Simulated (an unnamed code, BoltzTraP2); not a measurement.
# Carriers in LiHF2, part 4 of 4

Wanted: the gap, valleys, effective masses and constant-relaxation-time transport of LiHF2.

unnamed code; DFT PBEsol, scalar-relativistic, plane waves, PAW.

So far, electron density-of-states mass at 300 K (m_e): step 9 (transport from the interpolated bands) 0.744.

### 10. BoltzTraP2

BoltzTraP2 reads the same dense bands, as an independent check.

This step: DFT PBEsol, scalar-relativistic, plane waves, PAW; rigid bands, constant relaxation time (BoltzTraP2 26.3.1).

On the command line:

```bash
$ btp2 -vv -n 2 interpolate -m 10 -e -0.22 -E 0.22 boltztrap.boltztrap
$ btp2 -vv -n 2 integrate interpolation.bt2 200:900:200
```

Numbers of over 12 decimals in the logs are rounded to 6 here.

The program printed:

```text
[... loader messages cut ...]
INFO    │ successfully loaded a VASP calculation
INFO    │ Fermi energy: 0.106867
INFO    │ Number of independent second-order linear response tensors: 4
INFO    │ Nvalence (before BANDANA) = 18.0
INFO    │ BANDANA output
INFO    │ 4 -0.133438 -0.057273 True
INFO    │ 5 -0.110137 -0.057270 True
INFO    │ 6 -0.096265 -0.051094 True
INFO    │ 7 -0.083693 -0.042299 True
INFO    │ 8 -0.062283 -0.042266 True
INFO    │ 9 0.255999 0.461587 True
INFO    │ Nvalence (after BANDANA chops off low and high lying bands) = 10.0
INFO    │ there are 320 irreducible k points in the input
INFO    │ 3200 irreducible k points have been requested
INFO    │ 4 unique rotations
INFO    │ 12800 total k points in the sphere
INFO    │ 3285 irreducible k points have been generated
INFO    │ the interpolation took 0.264 s
INFO    │ about to save the results to <dir>
INFO    │ saving the results took 0.0658 s
INFO    │ successfully loaded a BT2 calculation
INFO    │ Fermi energy: 0.106867
INFO    │ sucessfully loaded interpolation.bt2
INFO    │ rebuilding the bands took 0.243 s
INFO    │ computing the DOS took 0.0905 s
INFO    │ smoothing the DOS took 0.000929 s
INFO    │ Temperatures: [200. 400. 600. 800.]
INFO    │ Fermi level from DFT: 0.106867
INFO    │ Refined Fermi level: 0.106877
INFO    │ Intrinsic chemical potential for each T: [0.10687733 0.10687733 0.10687733 0.10687733]
INFO    │ Chemical potentials: [-0.11002811 -0.10971146 -0.10939481 ...  0.44031009  0.44062674
INFO    │   0.44094339]
INFO    │ computing the FD moments took 1.16 s
INFO    │ trace output file: interpolation.trace
INFO    │ conductivity/seebeck output file: interpolation.condtens
INFO    │ Hall coefficient output file: interpolation.halltens
INFO    │ JSON output file: interpolation.btj
```

Run time: 5.8 s. Hardware: 2 threads of Intel Xeon Platinum 8488C (Sapphire Rapids), shared host; peak memory 0.44 GiB.

Resolved: 1.6 or more steps of the interpolation mesh to the thermal or Fermi wavevector, and some 400 points in the thermal shell; interpolated between the rows of .condtens and .halltens to the stated doping. Transport, by row, the first 40 of 48 rows:

```tsv
T (K)	doping (cm^-3, + holes)	mu - E_VBM (eV)	S x (uV/K)	S y (uV/K)	S z (uV/K)	sigma/tau x (1/(Ω m s))	sigma/tau y (1/(Ω m s))	sigma/tau z (1/(Ω m s))	kappa_e/tau x (W/(m K s))	kappa_e/tau y (W/(m K s))	kappa_e/tau z (W/(m K s))	R_H xyz, B along z (cm³/C)	resolved by the mesh
200	-1.00e21	8.572	-13.8	-4.8	-8.9	2.82e19	2.89e19	2.59e19	1.90e14	1.86e14	1.52e14	-0.00739	no
200	-3.00e20	8.33	-51	-35.5	-34.2	9.63e18	9.48e18	8.70e18	5.80e13	6.20e13	5.71e13	-0.0242	no
200	-1.00e20	8.218	-76.1	-58.3	-65.6	3.33e18	3.62e18	3.32e18	1.87e13	2.05e13	1.86e13	-0.0672	no
200	-3.00e19	8.158	-145.5	-141	-139.6	1.08e18	1.22e18	1.10e18	4.25e12	4.86e12	4.39e12	-0.208	no
200	-1.00e19	8.126	-205.4	-212.5	-211.6	3.58e17	4.03e17	3.65e17	1.65e12	1.60e12	1.48e12	-0.643	no
200	-1.00e18	8.08	-388.6	-411.9	-407.2	3.82e16	3.90e16	3.60e16	1.54e11	1.35e11	1.29e11	-6.69	no
200	1.00e18	0.1151	762.6	762.4	773.3	7.42e15	7.51e15	5.53e15	2.46e10	2.52e10	2.06e10	5.26	yes
200	1.00e19	0.0754	564.4	564.2	575.2	7.42e16	7.51e16	5.53e16	2.48e11	2.54e11	2.07e11	0.526	yes
200	3.00e19	0.0562	469.9	469.7	480.8	2.22e17	2.25e17	1.66e17	7.47e11	7.63e11	6.24e11	0.175	yes
200	1.00e20	0.0349	366.7	366.7	377.8	7.40e17	7.48e17	5.53e17	2.50e12	2.56e12	2.09e12	0.0523	yes
200	3.00e20	0.014	273.9	274	285.5	2.20e18	2.22e18	1.66e18	7.63e12	7.79e12	6.38e12	0.0173	yes
200	1.00e21	-0.0133	176.8	177.5	189.6	7.16e18	7.24e18	5.52e18	2.67e13	2.70e13	2.24e13	0.00506	yes
400	-1.00e21	8.571	-33.1	-31.4	-28.1	3.36e19	3.34e19	2.87e19	3.52e14	3.50e14	2.93e14	-0.00641	no
400	-3.00e20	8.325	-71.6	-68.6	-66.8	1.08e19	1.08e19	9.97e18	9.89e13	1.02e14	9.35e13	-0.021	no
400	-1.00e20	8.21	-125.6	-119.7	-121.6	3.64e18	3.85e18	3.55e18	3.03e13	3.22e13	2.91e13	-0.0623	no
400	-3.00e19	8.137	-211.2	-205.5	-207.2	1.09e18	1.20e18	1.09e18	8.55e12	8.94e12	8.23e12	-0.206	no
400	-1.00e19	8.09	-298.8	-295.5	-296.6	3.64e17	3.99e17	3.63e17	2.83e12	2.88e12	2.67e12	-0.625	no
400	-1.00e18	8.006	-493.1	-491.9	-492.6	3.65e16	3.98e16	3.63e16	2.82e11	2.82e11	2.62e11	-6.29	no
400	1.00e18	0.2616	844.8	844.8	861.3	6.86e15	6.95e15	5.73e15	4.47e10	4.50e10	4.14e10	4.68	yes
400	1.00e19	0.1822	646.6	646.5	663.3	6.86e16	6.95e16	5.74e16	4.51e11	4.53e11	4.21e11	0.468	yes
400	3.00e19	0.1442	552	552	568.7	2.06e17	2.08e17	1.72e17	1.35e12	1.36e12	1.26e12	0.156	yes
400	1.00e20	0.1022	448.5	448.5	465.3	6.85e17	6.94e17	5.74e17	4.52e12	4.55e12	4.23e12	0.0467	yes
400	3.00e20	0.0629	354.6	354.6	371.4	2.05e18	2.08e18	1.72e18	1.36e13	1.37e13	1.28e13	0.0155	yes
400	1.00e21	0.0165	253.6	253.6	270.2	6.75e18	6.85e18	5.78e18	4.60e13	4.61e13	4.33e13	0.00454	yes
600	-1.00e21	8.567	-49.2	-49	-42.5	3.45e19	3.42e19	2.91e19	4.94e14	4.93e14	4.07e14	-0.00625	no
600	-3.00e20	8.318	-98.3	-95.7	-92.9	1.08e19	1.09e19	9.97e18	1.41e14	1.43e14	1.27e14	-0.0208	no
600	-1.00e20	8.194	-167.2	-161.9	-161.7	3.62e18	3.79e18	3.49e18	4.38e13	4.56e13	4.07e13	-0.0623	no
600	-3.00e19	8.106	-260.3	-254.4	-255.1	1.09e18	1.16e18	1.06e18	1.26e13	1.31e13	1.18e13	-0.207	no
600	-1.00e19	8.041	-351.4	-345.9	-346.6	3.63e17	3.89e17	3.56e17	4.14e12	4.28e12	3.86e12	-0.623	no
600	-1.00e18	7.919	-548.1	-543	-543.7	3.63e16	3.90e16	3.56e16	4.12e11	4.24e11	3.83e11	-6.24	no
600	1.00e18	0.4214	889.9	889.1	909.7	6.38e15	6.45e15	5.80e15	5.58e10	5.55e10	5.96e10	4.24	yes
600	1.00e19	0.3023	691.8	691	711.8	6.38e16	6.45e16	5.81e16	5.64e11	5.61e11	6.08e11	0.423	yes
600	3.00e19	0.2454	597.2	596.3	617.2	1.91e17	1.94e17	1.74e17	1.70e12	1.69e12	1.83e12	0.141	yes
600	1.00e20	0.1827	493.6	492.7	513.6	6.37e17	6.44e17	5.81e17	5.66e12	5.63e12	6.11e12	0.0422	yes
600	3.00e20	0.1248	399.3	398.4	419.3	1.91e18	1.93e18	1.74e18	1.70e13	1.69e13	1.84e13	0.014	yes
600	1.00e21	0.0585	296.9	295.9	316.8	6.30e18	6.37e18	5.83e18	5.68e13	5.64e13	6.19e13	0.00413	yes
800	-1.00e21	8.562	-64.6	-64.7	-55.7	3.45e19	3.43e19	2.88e19	6.37e14	6.37e14	5.11e14	-0.00622	yes
800	-3.00e20	8.306	-124	-121.5	-116.9	1.07e19	1.08e19	9.82e18	1.81e14	1.84e14	1.58e14	-0.0208	no
800	-1.00e20	8.171	-200.4	-195.7	-193.5	3.60e18	3.73e18	3.41e18	5.70e13	5.89e13	5.12e13	-0.0623	yes
800	-3.00e19	8.066	-296.9	-291.4	-290.2	1.08e18	1.14e18	1.04e18	1.66e13	1.72e13	1.50e13	-0.208	yes
```

Where its mesh resolves the carriers it lies within 1 µV/K of the own sums, in the mean over directions.

### 11. Results

```yaml
gap: 8.115 eV, indirect
valence_band_maximum: k = (0.07, 0.07, -0.52)
conduction_band_minimum: Γ
electron_masses_m: 0.735, 0.735, 0.744
hole_masses_m: 2.14, 3.9, 21.3
hole_valleys: 2
seebeck_coefficient_at_300_k_n_type_1e19_cm_minus3_x_y_z: -264, -257, -260 µV/K
seebeck_coefficient_at_300_k_p_type_1e19_cm_minus3_x_y_z: 612, 612, 628 µV/K
```

In words: LiHF2 has an indirect gap of 8.12 eV at this level, from k = (0.07, 0.07, -0.52) to Γ, with conductivity masses of 0.74 mₑ (from the curvature) for electrons and 3.9 mₑ for holes. The conduction valley is nearly isotropic. At 1e20 cm⁻³ and 300 K the power factor over τ is larger for holes, by a factor of 3.4; equal relaxation times are assumed, which favours heavy bands. BoltzTraP2 and the finer own interpolation differ by 0 µV/K in the median over 6 shared points, 0 at most. Between 1e17 and 1e18 cm⁻³ the Seebeck coefficient of holes falls by 198 µV/K, the (k/e) ln 10 = 198 µV/K a decade of a non-degenerate gas. Holes this heavy tend to trap themselves as small polarons, for which band transport fails. Holes in wide-gap halides tend to trap themselves and hop, and such crystals are hard to dope, so the p-type rows are formal. Semilocal functionals usually give gaps that are too small, and light masses that are too light along with them. A valley off the symmetry points is so flat that its masses mean little at room temperature. Heavy hole masses rest on level differences of a few meV, which the changing plane-wave count disturbs at this cutoff; they can be off by a quarter.

[Launcher and loader lines and one remark on files are left out of these logs.]

[Logs are printed without paths, hosts, clocks, repeated set-up lines and the standing remarks that a program may print on its own settings, such as how far it seeks lower states.]

[Hosts, paths, dates, database ids (printed as entryN), source tags and the programs' standing remarks are cut or masked in the printed files.]
